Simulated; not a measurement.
## Au (Fm-3m): ballistic conductance

Aim: how many channels does Au (Fm-3m) offer at the Fermi level, and how does that depend on direction?

Main program and level: unnamed code; plane-wave DFT, PBE, fully relativistic PAW files, spin-orbit coupling; ballistic transport by layer matching (Landauer), zero bias.

This is a report of a sequence of runs, with most program output left out.

### Step 1. The structure

It takes space group Fm-3m (No. 225, cubic). Conventional cell: a = 4.070 Å, b = 4.070 Å, c = 4.070 Å, α = 90.00°, β = 90.00°, γ = 90.00°. Au has 12 Au at 2.88 Å nearest.

Coordinates:

```cif
data_structure
_symmetry_space_group_name_H-M 'P 1'
_symmetry_Int_Tables_number 1
_cell_length_a 2.8779
_cell_length_b 2.8779
_cell_length_c 2.8779
_cell_angle_alpha 60.000
_cell_angle_beta 60.000
_cell_angle_gamma 60.000
_cell_volume 16.85
loop_
_atom_site_label
_atom_site_type_symbol
_atom_site_fract_x
_atom_site_fract_y
_atom_site_fract_z
_atom_site_occupancy
Au1 Au 0.00000 0.00000 0.00000 1
```

### Step 2. The bulk crystal

A single point of the primitive cell comes first: the pressure and the density of states show where the cell and the Fermi level stand.

The input, input.yaml:

```yaml
crystal:
  lattice:
    - [0.0, 2.035, 2.035]
    - [2.035, 0.0, 2.035]
    - [2.035, 2.035, 0.0]
  atoms:
    - { symbol: Au, position: [0.0, 0.0, 0.0] }
hamiltonian:
  xc: pbe
  pseudopotentials: { kind: paw_fr }
scf:
  occupations: { method: methfessel_paxton, width: 0.1 }
magnetization:
  noncollinear: true
  spin_orbit: true
kpoints:
  mp_grid: { grid: [17, 17, 17] }
output:
  dos: { projected: false, e_range: [-8, 6], de: 0.05 }
  forces: true
  stress: true
```

Run with:

```
dft run input.yaml --threads 2 --pin off --max-ram 4096MiB --backend cpu --events-out ev --progress --plain --runs-dir out
```

It took 2.9 s on 2 threads of AMD EPYC 9R45, shared host; peak memory 0.48 GiB.

Numbers from this step:

| Quantity | Value |
| --- | --- |
| free energy | -13186.7799 eV |
| energy at zero smearing | -13186.7800 eV |
| Fermi energy | 21.16 eV |
| pressure | 9.068 GPa |

The density of states has structure finer than the step of the table below, so its rows give means over 0.5 eV, whole bins alone (the curve runs from -8 to 6 eV). Peaks (eV: height): -6.00: 2.72, -5.85: 3.02, -5.70: 3.12, -5.30: 3.54, -4.50: 2.61, -3.50: 2.66, -2.20: 2.79.

Cut short of the highest computed levels, where the bands run out. Table of density of states by energy, zero at the Fermi level; means over each step:

energy (eV), density of states (states/eV a cell) and a bar from the least value:
```
     -7.5       0.76 ########
     -7.0       1.82 #########################
     -6.5       1.75 ########################
     -6.0       2.06 #############################
     -5.5       1.91 ###########################
     -5.0       1.61 ######################
     -4.5       1.10 ##############
     -4.0       1.87 ##########################
     -3.5       2.12 ##############################
     -3.0       1.67 #######################
     -2.5       1.76 ########################
     -2.0       1.78 ########################
     -1.5       0.49 ####
     -1.0       0.32 #
     -0.5       0.30 #
      0.0       0.30 #
      0.5       0.29 #
      1.0       0.29 #
      1.5       0.28 
      2.0       0.26 
      2.5       0.26 
      3.0       0.31 #
      3.5       0.35 #
      4.0       0.26 
      4.5       0.30 #
      5.0       0.39 ##
      5.5       0.40 ##
```

The pressure of 9.1 GPa shows that this functional would expand the cell, by an amount that the stiffness sets; the lattice is kept as given.

### Step 3. Current along the normal of (100)

The cell is set up so that its first two vectors span the (100) plane. A perfect crystal passes every channel, so the count of right-moving states at the Fermi level is the result. The mesh across the current, 26×26, is finer than the density's, because channels open and close sharply across the zone. Energies from -0.27 to 0.27 eV in steps of 0.036 eV cover the slope of the Fermi function at 300 K, so the program can form a conductance.

System of this step: Au. The structure is cubic, space group Fm-3m (No. 225). The conventional cell has a = 4.070 Å, b = 4.070 Å, c = 4.070 Å, α = 90.00°, β = 90.00°, γ = 90.00°. Nearest to Au lie 12 Au at 2.88 Å. built on the (1 0 0) plane.

input.yaml, the sections that differ from step 2:

```yaml
crystal:
  lattice:
    - [2.8779245994, 0.0, 0.0]
    - [0.0, 2.8779245994, 0.0]
    - [0.0, 0.0, 4.07]
  atoms:
    - { symbol: Au, position: [0.0, 0.0, 0.0] }
    - { symbol: Au, position: [0.5, 0.5, 0.5] }
kpoints:
  mp_grid: { grid: [14, 14, 10] }
output:
  transmission:
    leads: [[0, 0]]
    kmesh: [26, 26]
    e_range: [-0.27, 0.27]
    de: 0.036
# hamiltonian, scf, magnetization: as in step 2
```

Run time: 97 s. Hardware: 2 threads; peak memory 0.75 GiB.

Numbers from this step:

| Quantity | Value |
| --- | --- |
| free energy | -26373.5598 eV |
| energy at zero smearing | -26373.5597 eV |
| Fermi energy | 21.08 eV |
| cell area | 8.282 Å² |
| ballistic conductance of the lead | 8.91e14 S/m² |
| estimated errors of the lead's conductance | 0, 5, 0.3 % (band edges, k-mesh, distance from neutral) |
| lead conductance per cell | 0.9524 G₀ |

Both spins together. Table of open channels, zone mean, lead by energy, zero at the Fermi level:

| energy (eV) | open channels, zone mean, lead |
| --- | --- |
| -0.270 | 1.84 |
| -0.234 | 1.81 |
| -0.198 | 1.81 |
| -0.162 | 1.84 |
| -0.126 | 1.84 |
| -0.090 | 1.88 |
| -0.054 | 1.88 |
| -0.018 | 1.91 |
| 0.018 | 1.91 |
| 0.054 | 1.91 |
| 0.090 | 1.93 |
| 0.126 | 1.93 |
| 0.162 | 1.93 |
| 0.198 | 1.93 |
| 0.234 | 1.94 |
| 0.270 | 1.94 |

Open channels over k1 and k2. At -0.0180 eV from the Fermi level (the log's summary may quote the solved energy on the other side of it), spin spinor.

Ten even steps from '_' (0.00) to '@' (4.00):
```
____++++++++++++++++++++++++++++++++++++++++++++++__
__++++++++++++++++++++++++++++++++++++++++++++++++++
__++++++++++++++++++++++++++++++++++++++++++++++++++
__++++++++++++++++++++++++++++++++++++++++++++++++++
__++++++++++++++++++++++++++++++++++++++++++++++++++
__++++++++++++++++++++++++++++++++++++++++++++++++++
__++++++++++++++++++++++++++++++++++++++++++++++++++
@@++++++++++++++++++++++++++++++++++++++++++++++++++
@@++++++++++++++++++++++++++++++++++++++++++++++++++
@@++++++++++++++++++++++++++++++++++++++++++++++++++
__++++++++++++++++++++++++++++++++++++++++++++++++++
__++++++++++++++++++++++++++++++++++++++++++++++++++
__++++++++++++++++++++++++++++++++++++++++++++++++++
__++++++++++++++++++++++++++++++++++++++++++++++++++
__++++++++++++++++++++++++++++++++++++++++++++++++++
@@++++++++++++++++++++++++++++++++++++++++++++++++++
@@++++++++++++++++++++++++++++++++++++++++++++++++++
@@++++++++++++++++++++++++++++++++++++++++++++++++++
__++++++++++++++++++++++++++++++++++++++++++++++++++
__++++++++++++++++++++++++++++++++++++++++++++++++++
__++++++++++++++++++++++++++++++++++++++++++++++++++
__++++++++++++++++++++++++++++++++++++++++++++++++++
__++++++++++++++++++++++++++++++++++++++++++++++++++
__++++++++++++++++++++++++++++++++++++++++++++++++++
____++++++++++++++++++++++++++++++++++++++++++++++__
________________@@@@@@__________@@@@@@______________
```
Columns: k1 (b1) from -0.5 to 0.462; rows upwards: k2 (b2) from -0.5 to 0.462.

Spin spinor, k parallel (0, 0); listed up to 1.5 Å⁻¹. The Im kz of the slowest decaying states by energy, zero at the Fermi level:

| energy (eV) | decay 1 (Å⁻¹) | decay 2 (Å⁻¹) | decay 3 (Å⁻¹) | decay 4 (Å⁻¹) |
| --- | --- | --- | --- | --- |
| -0.270 | 0.382 | 0.485 | 0.869 | 0.894 |
| -0.234 | 0.388 | 0.488 | 0.874 | 0.895 |
| -0.198 | 0.395 | 0.491 | 0.879 | 0.897 |
| -0.162 | 0.401 | 0.494 | 0.884 | 0.898 |
| -0.126 | 0.407 | 0.497 | 0.889 | 0.899 |
| -0.090 | 0.412 | 0.500 | 0.894 | 0.901 |
| -0.054 | 0.418 | 0.502 | 0.899 | 0.902 |
| -0.018 | 0.423 | 0.505 | 0.903 | 0.904 |
| 0.018 | 0.428 | 0.507 | 0.905 | 0.909 |
| 0.054 | 0.433 | 0.510 | 0.906 | 0.914 |
| 0.090 | 0.438 | 0.512 | 0.907 | 0.919 |
| 0.126 | 0.443 | 0.515 | 0.908 | 0.924 |
| 0.162 | 0.447 | 0.517 | 0.909 | 0.929 |
| 0.198 | 0.452 | 0.519 | 0.911 | 0.934 |
| 0.234 | 0.456 | 0.522 | 0.912 | 0.939 |
| 0.270 | 0.461 | 0.524 | 0.913 | 0.944 |

Slowest decay crystal 0 over k1 and k2. At -0.0180 eV from the Fermi level (the log's summary may quote the solved energy on the other side of it), spin spinor.

Ten even steps from '0' (0.000) to '9' (0.489):
```
21000000000000000000000001
20000000000000000000000000
30000000000000000000000000
30000000000000000000000000
30000000000000000000000000
30000000000000000000000000
20000000000000000000000000
00000000000000000000000000
00000000000000000000000000
00000000000000000000000000
90000000000000000000000000
90000000000000000000000000
90000000000000000000000000
90000000000000000000000000
90000000000000000000000000
00000000000000000000000000
00000000000000000000000000
00000000000000000000000000
20000000000000000000000000
30000000000000000000000000
30000000000000000000000000
30000000000000000000000000
30000000000000000000000000
20000000000000000000000000
21000000000000000000000001
22233332000999990002333322
```
Columns: k1 (b1) from -0.5 to 0.462; rows upwards: k2 (b2) from -0.5 to 0.462.

The program's largest error estimate for it is 5 %, from the k-mesh.

By hand: G/A = G0 N/A = 7.748×10⁻⁵ S × 0.9524 / 8.282×10⁻²⁰ m² = 0.891×10¹⁵ S/m², with N the thermal mean of the channels per spin.

### Step 4. Current along the normal of (110)

The cell is set up so that its first two vectors span the (110) plane. A perfect crystal passes every channel, so the count of right-moving states at the Fermi level is the result.

This run holds the same structure in another cell (b 2.878 → 4.070 Å, c 4.070 → 2.878 Å).

input.yaml, the sections that differ from step 3:

```yaml
crystal:
  lattice:
    - [2.8779245994, 0.0, 0.0]
    - [0.0, 4.07, 0.0]
    - [0.0, 0.0, 2.8779245994]
  atoms:
    - { symbol: Au, position: [0.0, 0.0, 0.0] }
    - { symbol: Au, position: [0.5, 0.5, 0.5] }
kpoints:
  mp_grid: { grid: [14, 10, 14] }
output:
  transmission:
    leads: [[0, 0]]
    kmesh: [26, 18]
    e_range: [-0.27, 0.27]
    de: 0.036
# hamiltonian, scf, magnetization: as in step 3
```

Wall time 3.5 min (2 threads); peak memory 0.75 GiB; 6.8 min of CPU time.

This step gave:

```
cell area                                  : 11.71 Å²
ballistic conductance of the lead          : 9.22e14 S/m²
estimated errors of the lead's conductance : 0, 5.3, 0.3 % (band edges, k-mesh, distance from neutral)
lead conductance per cell                  : 1.393 G₀
```

Both spins together. Open channels, zone mean, lead against energy, zero at the Fermi level:

| energy (eV) | open channels, zone mean, lead |
| --- | --- |
| -0.270 | 2.74 |
| -0.234 | 2.74 |
| -0.198 | 2.74 |
| -0.162 | 2.76 |
| -0.126 | 2.75 |
| -0.090 | 2.75 |
| -0.054 | 2.76 |
| -0.018 | 2.76 |
| 0.018 | 2.78 |
| 0.054 | 2.85 |
| 0.090 | 2.83 |
| 0.126 | 2.83 |
| 0.162 | 2.82 |
| 0.198 | 2.80 |
| 0.234 | 2.82 |
| 0.270 | 2.82 |

Open channels over k1 and k2. At -0.0180 eV from the Fermi level (the log's summary may quote the solved energy on the other side of it), spin spinor.

Ten even steps from '_' (0.00) to '@' (4.00):
```
@@@@@@@@@@@@@@@@@@@@@@__________@@@@@@@@@@@@@@@@@@@@
@@@@++++@@@@@@@@@@@@@@@@@@@@@@@@@@@@@@@@@@@@@@++++@@
@@++++++++++++@@@@@@@@@@@@@@@@@@@@@@@@@@++++++++++++
@@++++++++++++++@@@@@@@@@@@@@@@@@@@@@@++++++++++++++
@@++++++++++++++++++@@@@@@@@@@@@@@++++++++++++++++++
@@++++++++++++++++++++@@@@@@@@@@++++++++++++++++++++
@@++++++++++++++++++++++++@@++++++++++++++++++++++++
@@++++++++++++++++++++++++++++++++++++++++++++++++++
@@++++++++++++++++++++++++++++++++++++++++++++++++++
@@++++++++++++++++++++++++++++++++++++++++++++++++++
@@++++++++++++++++++++++++@@++++++++++++++++++++++++
@@++++++++++++++++++++@@@@@@@@@@++++++++++++++++++++
@@++++++++++++++++++@@@@@@@@@@@@@@++++++++++++++++++
@@++++++++++++++@@@@@@@@@@@@@@@@@@@@@@++++++++++++++
@@++++++++++++@@@@@@@@@@@@@@@@@@@@@@@@@@++++++++++++
@@@@++++@@@@@@@@@@@@@@@@@@@@@@@@@@@@@@@@@@@@@@++++@@
@@@@@@@@@@@@@@@@@@@@@@__________@@@@@@@@@@@@@@@@@@@@
@@@@@@@@@@@@@@@@@@@@@@__________@@@@@@@@@@@@@@@@@@@@
```
Columns: k1 (b1) from -0.5 to 0.462; rows upwards: k2 (b2) from -0.5 to 0.444.

Spin spinor, k parallel (0, 0); listed up to 1.5 Å⁻¹. Table of Im kz of the slowest decaying states by energy, zero at the Fermi level:

| energy (eV) | decay 1 (Å⁻¹) | decay 2 (Å⁻¹) | decay 3 (Å⁻¹) | decay 4 (Å⁻¹) |
| --- | --- | --- | --- | --- |
| -0.270 | 0.142 | 0.506 | 0.550 | 0.808 |
| -0.234 | 0.141 | 0.510 | 0.551 | 0.810 |
| -0.198 | 0.140 | 0.513 | 0.551 | 0.812 |
| -0.162 | 0.139 | 0.517 | 0.551 | 0.814 |
| -0.126 | 0.138 | 0.521 | 0.552 | 0.816 |
| -0.090 | 0.136 | 0.524 | 0.552 | 0.818 |
| -0.054 | 0.134 | 0.527 | 0.552 | 0.820 |
| -0.018 | 0.132 | 0.531 | 0.553 | 0.822 |
| 0.018 | 0.130 | 0.534 | 0.553 | 0.824 |
| 0.054 | 0.128 | 0.537 | 0.553 | 0.826 |
| 0.090 | 0.125 | 0.540 | 0.554 | 0.828 |
| 0.126 | 0.122 | 0.543 | 0.554 | 0.830 |
| 0.162 | 0.119 | 0.545 | 0.554 | 0.831 |
| 0.198 | 0.116 | 0.548 | 0.554 | 0.833 |
| 0.234 | 0.112 | 0.551 | 0.554 | 0.835 |
| 0.270 | 0.108 | 0.553 | 0.555 | 0.836 |

Slowest decay crystal 0 over k1 and k2. At -0.0180 eV from the Fermi level (the log's summary may quote the solved energy on the other side of it), spin spinor.

Ten even steps from '0' (0.000) to '9' (0.229):
```
00000000000377730000000000
00000000000000000000000000
00000000000000000000000000
00000000000000000000000000
00000000000000000000000000
00000000000000000000000000
00000000000000000000000000
00000000000000000000000000
00000000000000000000000000
00000000000000000000000000
00000000000000000000000000
00000000000000000000000000
00000000000000000000000000
00000000000000000000000000
00000000000000000000000000
00000000000000000000000000
00000000000377730000000000
00000000000699960000000000
```
Columns: k1 (b1) from -0.5 to 0.462; rows upwards: k2 (b2) from -0.5 to 0.444.

The ballistic conductance of the lead is 9.2e14 S/m², 3.4 % over the 8.9e14 S/m² of the last finished run, within the error estimates, leads' steps apart, of 5 and 5.3 %.

(Part 1 of 2 ends here.)

[Logs are printed without paths, hosts, clocks, repeated set-up lines and the standing remarks that a program may print on its own settings, such as how far it seeks lower states.]

[Hosts, paths, dates, database ids (printed as entryN), source tags and the programs' standing remarks are cut or masked in the printed files.]
